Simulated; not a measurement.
System: Mn3GaC, space group Pm-3m.

Symmetry: Pm-3m, No. 221, cubic system. Conventional cell: a = 3.896 Å, b = 3.896 Å, c = 3.896 Å, α = 90.00°, β = 90.00°, γ = 90.00°. Nearest to Mn lie 2 C at 1.95 Å and 4 Ga at 2.75 Å and 8 Mn at 2.75 Å. Nearest to Ga lie 12 Mn at 2.75 Å. Nearest to C lie 6 Mn at 1.95 Å. Farther neighbours are not listed.

```
Mn Ga C
1.0
     7.79200    0.00000    0.00000
     3.89600    3.89600    0.00000
     3.89600    0.00000    3.89600
Mn Ga C
6 2 2
Direct
  0.50000 0.50000 0.50000
  0.00000 0.50000 0.50000
  0.00000 0.00000 0.50000
  0.50000 0.00000 0.50000
  0.00000 0.50000 0.00000
  0.50000 0.50000 0.00000
  0.00000 0.00000 0.00000
  0.50000 0.00000 0.00000
  0.75000 0.50000 0.50000
  0.25000 0.50000 0.50000
```

Level of theory: PBEsol; plane-wave spin-polarised DFT, collinear, PAW, self-consistent single point; PAW set soft_1. Run with cutoff 420 eV, 5×10×10 k-mesh, Fermi-Dirac occupations, smearing width 0.1 eV, search for lower states off, initial order antiferro q=(1/2,1/2,1/2) +-+-+-, supercell matrix ([2, 0, 0], [1, 1, 0], [1, 0, 1]), start orbitals atoms, PAW set soft 1, starting moments 3.5 -3.5 3.5 -3.5 3.5 -3.5 0 0 0 0 μB. Functional: PBEsol. The cell is a database entry; whether it is the phase that this substance takes at low temperature was not checked, so the results belong to this structure alone. The program's own search for lower states was off in the run that this rests on.

**Question.** Give the site moment at this level of theory.

Opposed moments of equal size cancel, so the cell has no net moment. Symmetry leaves 3 kinds of site among the 10 atoms, and equivalent atoms carry values of equal size. Of the site moment by atom, the largest in size is 1.54 μB, on Mn1.

Site moment by atom:

```tsv
atom	site moment (μB)
Mn1	1.54
Mn2	-1.54
Mn3	1.54
Mn4	-1.54
Mn5	1.54
Mn6	-1.54
Ga7	0.00
Ga8	0.00
C9	0.00
C10	0.00
```

Cost of the run (SCF, PBEsol, spin-polarised, Mn3GaC, 10 atoms, k-mesh 5×10×10, cutoff 420 eV): 8.7 s of wall time on 4 threads of Arm Neoverse V2, shared host.

[Logs and program files are shortened in this print: banners, set-up blocks, solver, clock and traceback lines can be left out without a mark of their own.]

[Logs are printed without paths, hosts, clocks, repeated set-up lines and the standing remarks that a program may print on its own settings, such as how far it seeks lower states.]

[Hosts, paths, dates, database ids (printed as entryN), source tags and the programs' standing remarks are cut or masked in the printed files.]

[Where a cell is said to come from a database of computed structures, the database is the Materials Project.]
